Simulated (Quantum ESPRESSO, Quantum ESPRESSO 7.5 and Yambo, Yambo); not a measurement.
**Cu2O (Cuprite): G0W0 on several meshes in Yambo**

Aim: the GW shift of Cu2O (Cuprite) against the k mesh.

Method: LDA and many-body steps on it, plane waves, in Quantum ESPRESSO 7.5 and Yambo 5.3.0.

The database entry behind the starting cell differs from later determinations by our own check (0.1 to 0.3 % short, probably kX units), so it need not match the best structure at ambient conditions.

In doubt: a PseudoDojo file used here is known to give poor structures and forces, which bears on pressures, cells, forces and phonons.

**1. The structure**

Symmetry: Pn-3m, No. 224, cubic system. The conventional cell has a = 4.260 Å, b = 4.260 Å, c = 4.260 Å, α = 90.00°, β = 90.00°, γ = 90.00°. Nearest to Cu lie 2 O at 1.84 Å. Nearest to O lie 4 Cu at 1.84 Å. Farther neighbours and most contacts between anions are not listed.

The cell and positions come from the Crystallography Open Database and are kept as given unless a step says otherwise.

**2. Empty states on the mesh, 4×4×4 mesh, 366 bands**

This step: Quantum ESPRESSO 7.5; DFT, LDA, plane waves, norm-conserving pseudopotentials.

The sums over transitions need many empty states on a uniform mesh; this step solves for them.

Input file pw.in:

```
&control
  calculation = 'nscf'
  prefix = 'x'
  outdir = 'o'
  pseudo_dir = 'pseudo'
/
&system
  ibrav = 0
  nat = 6
  ntyp = 2
  ecutwfc = 76.0
  nbnd = 366
  force_symmorphic = .true.
/
&electrons
  conv_thr = 1e-9
  electron_maxstep = 80
  diago_full_acc = .true.
  diago_thr_init = 5e-6
/
ATOMIC_SPECIES
  Cu 63.546 Cu.upf
  O 15.999 O.upf
CELL_PARAMETERS angstrom
  4.2600000000 0.0000000000 0.0000000000
  0.0000000000 4.2600000000 0.0000000000
  0.0000000000 0.0000000000 4.2600000000
ATOMIC_POSITIONS crystal
  Cu 0.2500000000 0.2500000000 0.2500000000
  Cu 0.2500000000 0.7500000000 0.7500000000
  Cu 0.7500000000 0.7500000000 0.2500000000
  Cu 0.7500000000 0.2500000000 0.7500000000
  O 0.0000000000 0.0000000000 0.0000000000
  O 0.5000000000 0.5000000000 0.5000000000
K_POINTS automatic
  4 4 4 0 0 0
```

Launch:

```console
OMP_NUM_THREADS=1 mpirun -n 8 pw.x -nk 4 -in pw.in > pw.out
```

The program printed:

```text
Program PWSCF v.7.5 starts

     This program is part of the open-source Quantum ESPRESSO suite
     for quantum simulation of materials; please cite
         "P. Giannozzi et al., J. Phys.:Condens. Matter 21 395502 (2009);
         "P. Giannozzi et al., J. Phys.:Condens. Matter 29 465901 (2017);
         "P. Giannozzi et al., J. Chem. Phys. 152 154105 (2020);
     in publications or presentations arising from this work. More details at

     Atomic positions and unit cell read from directory:
     o/x.save/

     Message from routine setup:
[...]
38.2957  38.2957  38.3545  38.3545  38.6197  38.6197  41.9026  41.9026
     [... 34 further rows ...]
   147.5674 147.5674 147.7335 147.7335 148.0315 148.0315 148.9934 148.9934
   149.3288 149.3288 149.9315 149.9315 150.3369 150.3369

          k = 0.0000 0.2500 0.2500 (  5866 PWs)   bands (ev):

     [... further k-points ...]

     highest occupied, lowest unoccupied level (ev):    10.9200   11.4279

     XML data file, pseudopotentials, collected wavefunctions

=------------------------------------------------------------------------------=
   JOB DONE.
=------------------------------------------------------------------------------=
```

Wall time 54 s (8 MPI ranks of Arm Neoverse V1, shared host); peak memory 1.2 GiB; 7.2 min of CPU time.

Numbers from this step:

| Quantity | Value |
| --- | --- |
| gap | 0.5079 eV |
| k of the valence top | 0, 0, 0 |
| k of the conduction bottom | 0, 0, 0 |
| least direct gap | 0.5079 eV |
| k points computed | 10 |
| lowest point of the top converged band, above the valence top | 139.4170 eV |

On this mesh the gap is 0.508 eV.

The density comes from a self-consistent run that is not shown.

**3. Conversion and set-up**

This step: Yambo 5.3.0; conversion and set-up on LDA, plane waves, norm-conserving pseudopotentials.

The states are converted to the many-body program's format and the q mesh is built.

Launch:

```console
(cd o/x.save; p2y > p2y.log; mv SAVE ../..); yambo > setup.log
```

The program printed:

```text
 Yambo, version 5.3.0

 [02] CORE Variables Setup
 =========================

  [02.01] Unit cells
  ==================

  Cell kind             :  CUB
  Atoms in the cell     :  Cu  O
  number of Cu atoms    :   4
  number of O  atoms    :  2

  List of atomic masses
  Mass of Cu    :  63.54600
  Mass of O     :  15.99900

  List of atomic coordinates    : [cc]
  Cu1       :  2.012558  2.012558  2.012558  order 1
  Cu2       :  2.012558  6.037675  6.037675  order 2
  Cu3       :  6.037675  6.037675  2.012558  order 3
  Cu4       :  6.037675  2.012558  6.037675  order 4
[...]
IBZ Q-points                                      :  10
 BZ  Q-points                                      :   64

 K/Q-points units:
 rlu = crystal or reduced units; cc = cartesian coordinates; iku = interal k-units

 Q [ 1]         [rlu]:  0.000000  0.000000  0.000000
 Q [ 2]         [rlu]:  0.000000  0.000000  0.250000
 Q [ 3]         [rlu]:  0.000000  0.000000 -0.500000
[...]
Q [ 8]         [rlu]:  0.250000  0.250000 -0.500000
 Q [ 9]         [rlu]:  0.250000 -0.500000 -0.500000
 Q [10]         [rlu]: -0.500000 -0.500000 -0.500000

  [03.01] X indexes
  =================

   [03.01.01] Sigma indexes
   ========================

 [06] Game Over & Game summary
```

**4. 4×4×4**

G0W0 replaces the xc potential by the self-energy, built once from these orbitals. Only a window of levels is corrected, while the sums run over the empty bands that the input names.

This step: G0W0 on LDA, plane waves, norm-conserving pseudopotentials.

Input file gw2.in:

```
HF_and_locXC
gw0
dyson
ppa
em1d
rim_cut
RandQpts= 1000000
RandGvec= 1 RL
EXXRLvcs= 76 Ry
VXCRLvcs= 304 Ry
Chimod= "HARTREE"
% BndsRnXp
 1 | 175 |
%
NGsBlkXp= 10 Ry
% LongDrXp
 1 | 1 | 1 |
%
% GbndRnge
 1 | 175 |
%
DysSolver= "n"
ExtendOut
PPAPntXp= 27.21138 eV
% QPkrange
 1 | 1 | 43 | 46 |
%
```

Launch:

```console
OMP_NUM_THREADS=1 mpirun -n 8 yambo -F gw2.in -J gw2 -C gw2 > gw2.log
```

The program printed:

```text
 Yambo, version 5.3.0

 [02] CORE Variables Setup
 =========================

  [... cell, symmetries and grids as in the set-up ...]

  [02.05] Energies & Occupations
  ==============================

  [X] === General ===
  [X] Electronic Temperature                        :  0.000000  0.000000 [eV K]
  [X] Bosonic    Temperature                        :  0.000000  0.000000 [eV K]
  [X] Finite Temperature mode                       : no
  [X] El. density                                   :  0.11383E+25 [cm-3]
  [X] Fermi Level                                   :  10.91996 [eV]

  [X] === Gaps and Widths ===
  [X] Conduction Band Min                           :  0.507931 [eV]
  [X] Valence Band Max                              :  0.000000 [eV]
  [X] Filled Bands                                  :   44
  [X] Empty Bands                                   :    45   366
  [X] Direct Gap                                    :  0.507931 [eV]
  [X] Direct Gap localized at k                     :  1
  [X] Indirect Gap                                  :  0.507931 [eV]
  [X] Indirect Gap between kpts                     :  1  1
  [X] Last valence band width                       :  0.668997 [eV]
  [X] 1st conduction band width                     :  1.887473 [eV]

 [03] Transferred momenta grid and indexing
 ==========================================

 IBZ Q-points                                      :  10
 BZ  Q-points                                      :   64

 K/Q-points units:
 rlu = crystal or reduced units; cc = cartesian coordinates; iku = interal k-units

 Q [ 1]         [rlu]:  0.000000  0.000000  0.000000
 Q [ 2]         [rlu]:  0.000000  0.000000  0.250000
 Q [ 3]         [rlu]:  0.000000  0.000000 -0.500000
 Q [ 4]         [rlu]:  0.000000  0.250000  0.250000
 Q [ 5]         [rlu]:  0.000000  0.250000 -0.500000
 Q [ 6]         [rlu]:  0.000000 -0.500000 -0.500000
 Q [ 7]         [rlu]:  0.250000  0.250000  0.250000
 Q [ 8]         [rlu]:  0.250000  0.250000 -0.500000
 Q [ 9]         [rlu]:  0.250000 -0.500000 -0.500000
 Q [10]         [rlu]: -0.500000 -0.500000 -0.500000

 [04] Coloumb potential Random Integration (RIM)
 ===============================================

  [04.01] RIM initialization
  ==========================

  * Diagonal components only detected *

  8 x (sBL volume)        :  0.059433 [a.u.]
  sBZ random points       :  1000000
  Points outside the sBZ  :   7992674
  RL volume               :  0.475460 [a.u.]
  Integrated volume       :  0.475896 [a.u.]

  [04.02] RIM integrals
  =====================

  Gamma point sphere radius             :  0.070788 [a.u.]
  Points outside the sphere             :   799758
  [Int_sBZ(q=0) 1/q^2]*(Vol_sBZ)^(-1/3) =:  7.677921
                                 should be <:  7.795600

  Summary of Coulomb integrals for non-metallic bands |Q|[au] RIM/Bare

  Q [1] 0.100000E-4 0.984904 * Q [2] 0.195124 1.050352
  Q [4] 0.275947 1.049366 * Q [7] 0.337965 1.034451
  Q [3] 0.390249 1.019613 * Q [5] 0.436311 1.017741
  Q [8] 0.477955 1.015471 * Q [6] 0.551895 1.012059
  Q [9] 0.585373 1.010860 * Q [10] 0.675930 1.008585

 [WARNING] [Xp] User bands 1-175 break level degeneracy

 [05] Dipoles
 ============

  [05.01] Setup: observables and procedures
  =========================================

  [WARNING] [x,Vnl] slows the Dipoles computation. To neglect it rename the ns.kb_pp file

 [06] Dynamic Dielectric Matrix (PPA)
 ====================================

 [SLK-Inversion]  Pools        :  2
 [SLK-Inversion]  BLACS grid   :  2  2

 [WR./gw2//ndb.pp]---------------------------------------------------------------
  Brillouin Zone Q/K grids (IBZ/BZ)                :   10   64   10   64
  RL vectors                                       :   7153 [WF]
  Coulomb cutoff potential                         : none
  Electronic Temperature                           :  0.000000 [K]
  Bosonic    Temperature                           :  0.000000 [K]
  PPA    diel. fun.  energies                      : Slater exchange(X)+Perdew & Wang(C)
  wavefunctions                                    : Slater exchange(X)+Perdew & Wang(C)
  Global Gauge                                     : length
  X matrix size                                    :  305
  X band range                                     :    1  175
  X e/h energy range                               : -1.000000 -1.000000 [eV]
  X Time ordering                                  : R
  X Hxc Kernel                                     : HARTREE
  X Drude frequency                                :  0.000000  0.000000
  X poles                                          :  100.0000 [o/o]
  RL vectors in the sum                            :   7153
  [r,Vnl] included                                 : yes
  Field direction                                  :  0.577350E-5  0.577350E-5  0.577350E-5
  BZ energy Double Grid                            : no
  BZ energy DbGd points                            : 0
  BZ Q point size factor                           : -1.000000
  X Optical Averaged directions                    : none

 [07] Local Exchange-Correlation + Non-Local Fock
 ================================================

 [VXC] Plane waves :   46753
 [EXS] Plane waves :   5887

 QP @ state[ 1 ] K range:  1  1
 QP @ state[ 1 ] b range:   43   46

 [xc] Functional : Slater exchange(X)+Perdew & Wang(C)
 [xc] LIBXC used to calculate xc functional
  PP Number of Atomic Species                      :  2
  NLCC RL compoments                               :   46753
  PP Number of Atomic Species                      :  2
  NLCC RL compoments                               :   46753

 [xc] E_xc :  -76.19107 [Ha]
      E_xc :  -152.3821 [Ry]

  Local XC kind (lXC) : Slater exchange(X)+Perdew & Wang(C)
  Non-Local XC kind (nlXC) : Hartree-Fock

  Corrections @ K [1] :  [eV]
 <43|nlXC|43> = -35.18527 -0.28159E-17 <43|lXC|43> = -29.28834  0.10031E-15
 <44|nlXC|44> = -35.18525  0.47656E-18 <44|lXC|44> = -29.28834 -0.18882E-15
 <45|nlXC|45> = -25.55016  0.49108E-18 <45|lXC|45> = -27.93615  0.75527E-15
 <46|nlXC|46> = -6.565774  0.22951E-17 <46|lXC|46> = -10.40199  0.000000

 [08] Dyson equation: Newton solver
 ==================================

  [08.01] G0W0 (W PPA)
  ====================

  [  GW  ] Bands range     :    1  175
  [GW/PPA] G damping       :  0.100000 [eV]

  QP @ state[ 1 ] K range:  1  1
  QP @ state[ 1 ] b range:   43   46

   Sc/G bands                                       :    1  175
   Sc/G damping                                     :  0.100000 ev
   Sc bands terminator                              : no
   Sx RL components                                 :   5887

   QP @ state[ 1 ] K range                          :  1  1
   QP @ state[ 1 ] b range                          :   43   46
   GF energies kind                                 : Slater exchange(X)+Perdew & Wang(C)
   GF WF`s kind                                     : Slater exchange(X)+Perdew & Wang(C)
   Xs energies kind                                 : Slater exchange(X)+Perdew & Wang(C)
   Xs WF`s kind                                     : Slater exchange(X)+Perdew & Wang(C)

 [11] Game Over & Game summary
```

Numbers from this step:

```yaml
g0w0_gap_on_the_points_computed: 1.359 eV
starting_gap_on_the_mesh: 0.5079 eV
k_of_the_valence_top: 0, 0, 0
k_of_the_conduction_bottom: 0, 0, 0
least_direct_g0w0_gap_on_the_computed_points: 1.359 eV
z_at_the_valence_top: 0.7342
z_at_the_conduction_bottom: 0.7426
```

The gap on the mesh goes from 0.51 eV to 1.36 eV, a correction of +0.85 eV.

**5. Empty states on the mesh, 2×2×2 mesh, 175 bands**

This step: Quantum ESPRESSO 7.5; DFT, LDA, plane waves, norm-conserving pseudopotentials.

Edit pw.in of step 2 so:

```diff
@@ -11,3 +11,3 @@
   ecutwfc = 76.0
-  nbnd = 366
+  nbnd = 175
   force_symmorphic = .true.
@@ -35,2 +35,2 @@
 K_POINTS automatic
-  4 4 4 0 0 0
+  2 2 2 0 0 0
```

Launch:

```console
OMP_NUM_THREADS=1 mpirun -n 8 pw.x -nk 4 -in pw.in > pw.out
```

The program printed:

```text
[banner, memory and clock lines left out]
Program PWSCF v.7.5 starts

     Atomic positions and unit cell read from directory:
     o/x.save/

     Message from routine setup:
     using ibrav=0 with symmetry is DISCOURAGED, use correct ibrav instead

     bravais-lattice index     =            0
     lattice parameter (alat)  =       8.0502  a.u.
     unit-cell volume          =     521.7055 (a.u.)^3
     number of atoms/cell      =            6
     number of atomic types    =            2
     number of electrons       =        88.00
[...]
84.3547  84.3547  85.5294  85.5294  85.6858  85.6858  86.0118

          k = 0.0000-0.5000-0.5000 (  5856 PWs)   bands (ev):

  -100.3326-100.3326-100.3325-100.3325 -58.3678 -58.3678 -58.3597 -58.3597
[...]
36.1302  36.1302  37.4263  37.4263  38.9793  38.9793  39.0690  39.0690
     [... 10 further rows ...]
    80.6217  80.6217  80.6942  80.6942  81.3639  81.3639  82.2347  82.2347
    83.0543  83.0543  83.5040  83.5040  83.5151  83.5151  84.7348

          k =-0.5000-0.5000-0.5000 (  5904 PWs)   bands (ev):

     highest occupied, lowest unoccupied level (ev):    10.9200   11.4279

     XML data file, pseudopotentials, collected wavefunctions
```

The job ended after 5.7 s (8 MPI ranks; peak memory 0.75 GiB; 44 s of CPU time).

This step gave:

```yaml
gap: 0.5079 eV
k_of_the_valence_top: 0, 0, 0
k_of_the_conduction_bottom: 0, 0, 0
least_direct_gap: 0.5079 eV
k_points_computed: 4
lowest_point_of_the_top_converged_band_above_the_valence_top: 72.5853 eV
```

On this mesh the gap is 0.508 eV.

(Part 1 of 2 ends here.)

[Paths, hosts, dates, memory and timing lines, banners, echoed tables and standing remarks are left out of the program output.]

[Logs are printed without paths, hosts, clocks, repeated set-up lines and the standing remarks that a program may print on its own settings, such as how far it seeks lower states.]

[Runs of the session that timed out or met a known fault of the program may be left out.]

[Hosts, paths, dates, database ids (printed as entryN), source tags and the programs' standing remarks are cut or masked in the printed files.]
